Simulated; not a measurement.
# Lattice dynamics of CdO (Monteponite, Fm-3m), part 2 of 2

Wanted: vibrations and spectra of CdO (Monteponite, Fm-3m); the cell is already relaxed. After the zone centre comes a 4×4×4 q mesh on a 16×16×16 k mesh.

DFT PBE+D3(BJ), scalar-relativistic, plane waves, PAW.

So far. Step 2 (Zone-centre response): Before it was imposed, the acoustic sum rule was missed by 6.2e-6 eV/Å². Small misses are needed for a sound result but don't prove that mesh and cutoff are converged. The lowest optical mode is real, 249 cm⁻¹.

### Step 3. Phonons on a q mesh (continued)

The partial phonon density of states has structure finer than the step of the table below, so its rows give means over 20 cm⁻¹, whole bins alone (the curve runs from -10 to 479 cm⁻¹). Peaks (cm⁻¹: height): Cd 103.7: 0.0558, 159.0: 0.0252; O 220.5: 0.0131, 242.0: 0.0146, 288.1: 0.0186, 386.5: 0.0151.

Phonopy on the run's constants, 21x21x21 mesh, Gaussian sigma 3.5 cm-1. Interpolated from a 4×4×4 q mesh. Partial phonon density of states against wavenumber; means over each step; values in 1/cm⁻¹/cell:

```csv
wavenumber (cm⁻¹),Cd,O
0,2.7e-5,1.9e-6
20,5.0e-4,6.8e-5
40,0.00219,2.8e-4
60,0.00637,6.7e-4
80,0.0170,0.00124
100,0.0454,0.00171
120,0.0260,7.6e-4
140,0.0121,4.0e-4
160,0.0223,5.6e-4
180,0.0103,2.7e-4
200,0.00201,0.00640
220,4.9e-4,0.0111
240,6.6e-4,0.0122
260,8.3e-4,0.0139
280,9.6e-4,0.0164
300,8.4e-4,0.0167
320,5.0e-4,0.0117
340,2.7e-4,0.00708
360,1.7e-4,0.00491
380,2.6e-4,0.0134
400,2.5e-4,0.0136
420,3.2e-4,0.0114
440,2.0e-4,0.00472
460,2.6e-5,4.5e-4
```

Second derivatives of the energy by pair, one row for each kind of neighbour of each atom listed. Each entry sums the pair over the periodic images of the supercell that the q mesh stands for, and in a polar crystal it holds the long-range dipole part too. Force constants by pair, by row:

```csv
atom,neighbour,distance (Å),third of the trace (eV/Å²),along the pair's line (eV/Å²)
Cd1,itself,0,7.538,–
Cd1,O,2.363,-0.813,-1.67
Cd1,Cd,3.342,-0.1654,-1.441
Cd1,O,4.093,-0.0253,0.3155
Cd1,Cd,4.726,-0.1901,-0.5387
Cd1,O,5.284,0.0464,0.2546
Cd1,Cd,5.789,-0.013,-0.1384
Cd1,Cd,6.684,0.0018,-0.1659
Cd1,O,7.089,0.0594,0.083
O2,itself,0,5.917,–
O2,Cd,2.363,-0.813,-1.67
O2,O,3.342,-0.1206,-1.113
O2,Cd,4.093,-0.0253,0.3155
O2,O,4.726,0.0361,-0.1205
O2,Cd,5.284,0.0464,0.2546
O2,O,5.789,-0.0201,-0.1406
O2,O,6.684,-0.0873,-0.3042
O2,Cd,7.089,0.0594,0.083
```

Harmonic thermodynamic functions per atom, from the density of states. Interpolated from a 4×4×4 q mesh. Thermodynamic functions, by row:

```csv
T (K),F_vib (meV/atom),S (J/mol-atom/K),C_V (J/mol-atom/K)
0,40.19,0,0
50,39.81,2.612,5.765
100,36.83,8.996,12.97
200,21.24,20.56,19.97
300,-4.76,29.2,22.42
400,-38.59,35.81,23.45
500,-78.55,41.11,23.96
600,-123.5,45.5,24.25
700,-172.7,49.26,24.43
800,-225.4,52.53,24.55
900,-281.4,55.42,24.63
1000,-340.2,58.02,24.69
```

Harmonic mean-square displacement, third of the trace. Interpolated from a 4×4×4 q mesh. Mean square displacements, by row:

```csv
T (K),Cd1 U_eq (Å²),O2 U_eq (Å²)
0,0.00137,0.00385
100,0.00242,0.00455
300,0.00636,0.00857
600,0.01253,0.01594
```

Symmetry leaves 8 wavevectors to solve. The lowest mode among them, the acoustic zeros apart, lies at q = (0, 0, 0.25) and is real, 69.0 cm⁻¹.

### Step 4. Another isotope, element Cd, natural mass 112.414 amu

An isotope changes the mass and not the force constants, so no new electronic calculation is needed; the shifts show which modes move this element.

The same force constants with the mass of Cd changed from 112.414 to 115.905 u (phonopy, no LO-TO term). Both lists are sorted by frequency; levels can cross, so a row need not hold one and the same mode. Modes under 3 cm⁻¹ are left out. Isotope shifts, by row:

```csv
q,rank,natural mass (cm⁻¹),changed mass (cm⁻¹)
0 0 0,4,248.5,248
0 0 0,5,248.5,248
0 0 0,6,248.5,248
0 0 0.25,1,68.99,68.04
0 0 0.25,2,68.99,68.04
0 0 0.25,3,139.1,137.1
0 0 0.25,4,231.5,231.2
0 0 0.25,5,231.5,231.2
0 0 0.25,6,439.6,439.1
0 0 -0.5,1,104,102.4
0 0 -0.5,2,104,102.4
0 0 -0.5,3,198.2,198.2
0 0 -0.5,4,198.2,198.2
0 0 -0.5,5,201.9,198.8
0 0 -0.5,6,429.3,429.3
0 0.25 0.25,1,69.75,68.78
0 0.25 0.25,2,69.75,68.78
0 0.25 0.25,3,142.6,140.5
0 0.25 0.25,4,282.3,281.9
0 0.25 0.25,5,282.3,281.9
0 0.25 0.25,6,381.9,381.8
```

A mode of this element alone would shift by -1.52 %. The highest zone-centre frequency without the field goes from 248.5 to 248.0 cm⁻¹ (-0.2 %). The product of the frequency ratios over all optical modes at Γ is 0.994; the product rule, (m/m′)^(3k/2) (M′/M)^(3/2) with k = 1 such atoms and M the mass of the cell, gives 0.994.

### Step 5. Another isotope, element O, natural mass 15.999 amu

The same for O, from 16.00 to 18.00 u.

The same force constants with the mass of O changed from 15.999 to 17.999 u (phonopy, no LO-TO term). Both lists are sorted by frequency; levels can cross, so a row need not hold one and the same mode. Modes under 3 cm⁻¹ are left out. Isotope shifts, by row:

```csv
q,rank,natural mass (cm⁻¹),changed mass (cm⁻¹)
0 0 0,4,248.5,236.1
0 0 0,5,248.5,236.1
0 0 0,6,248.5,236.1
0 0 0.25,1,68.99,68.59
0 0 0.25,2,68.99,68.59
0 0 0.25,3,139.1,138.4
0 0 0.25,4,231.5,219.5
0 0 0.25,5,231.5,219.5
0 0 0.25,6,439.6,416.5
0 0 -0.5,1,104,104
0 0 -0.5,2,104,104
0 0 -0.5,3,198.2,186.9
0 0 -0.5,4,198.2,186.9
0 0 -0.5,5,201.9,201.9
0 0 -0.5,6,429.3,404.8
0 0.25 0.25,1,69.75,69.39
0 0.25 0.25,2,69.75,69.39
0 0.25 0.25,3,142.6,142.4
0 0.25 0.25,4,282.3,267.5
0 0.25 0.25,5,282.3,267.5
0 0.25 0.25,6,381.9,360.6
```

A mode of this element alone would shift by -5.72 %. The highest zone-centre frequency without the field goes from 248.5 to 236.1 cm⁻¹ (-5.0 %). The product of the frequency ratios over all optical modes at Γ is 0.858; the product rule, (m/m′)^(3k/2) (M′/M)^(3/2) with k = 1 such atoms and M the mass of the cell, gives 0.858.

### Step 6. Results

| Item | Value |
| --- | --- |
| space group (within 0.01 Å) | Fm-3m |
| volume per atom | 13.2 Å³ |
| electronic character | no gap on this mesh |
| highest optical mode at the zone centre (no LO-TO term) | 249 cm⁻¹ |
| lowest optical zone-centre mode | 249 cm⁻¹ |
| lowest mode on the q mesh (acoustic modes at Γ apart) | 69.0 cm⁻¹ |
| highest frequency on the path or at a solved wavevector | 454 cm⁻¹ |
| zero-point energy per atom | 40.2 meV |
| heat capacity at 300 K | 22.4 J/(mol atoms K) |
| vibrational entropy at 300 K | 29.2 J/(mol atoms K) |
| Debye temperature (second moment) | 453 K |
| imaginary modes on the 4×4×4 q mesh | none |

What this shows: The structure is a minimum as far as tested: no mode is imaginary at the 8 irreducible wavevectors of the 4×4×4 mesh, and the softest away from the acoustic zeros lies at 69 cm⁻¹. The optical modes at Γ form one degenerate level at 249 cm⁻¹. The highest mode in this list at Γ, 248.5 cm⁻¹, is mostly motion of O (88 % of the kinetic energy). With no gap, or one that is small against the smearing, the frequencies hang on the k mesh and the smearing, most of all near Kohn anomalies. A semilocal functional can close a gap that the real compound would have, so the metallic treatment may be an artefact of the level. In the phonons the program treats the change of the C6 weights of the dispersion term with coordination only in part. These are harmonic frequencies at zero temperature: anharmonic shifts, linewidths and thermal expansion are left out.

Comparison with the measured values:

| quantity | measured | PBE+D3(BJ), PAW |
| --- | --- | --- |
| infrared mode, zone-centre TO (cm⁻¹) | 262 | 249 (-5.1 %) |

Measured values from pmc:5244377 (2017).

Verdict: The infrared mode is off by -5.1 %: fair agreement. The grades are ours: good and fair within 3 and 7 % for the infrared mode. Zero-point motion and thermal motion are not in the computed infrared mode.

Measured cost: 15 min on 4 threads of Arm Neoverse N1, shared host (DFPT phonons, PBE+D3(BJ), CdO, 2 atoms, k-mesh 16×16×16, cutoff 420 eV, q-mesh 4×4×4).

[Logs are printed without paths, hosts, clocks, repeated set-up lines and the standing remarks that a program may print on its own settings, such as how far it seeks lower states.]

[Hosts, paths, dates, database ids (printed as entryN), source tags and the programs' standing remarks are cut or masked in the printed files.]
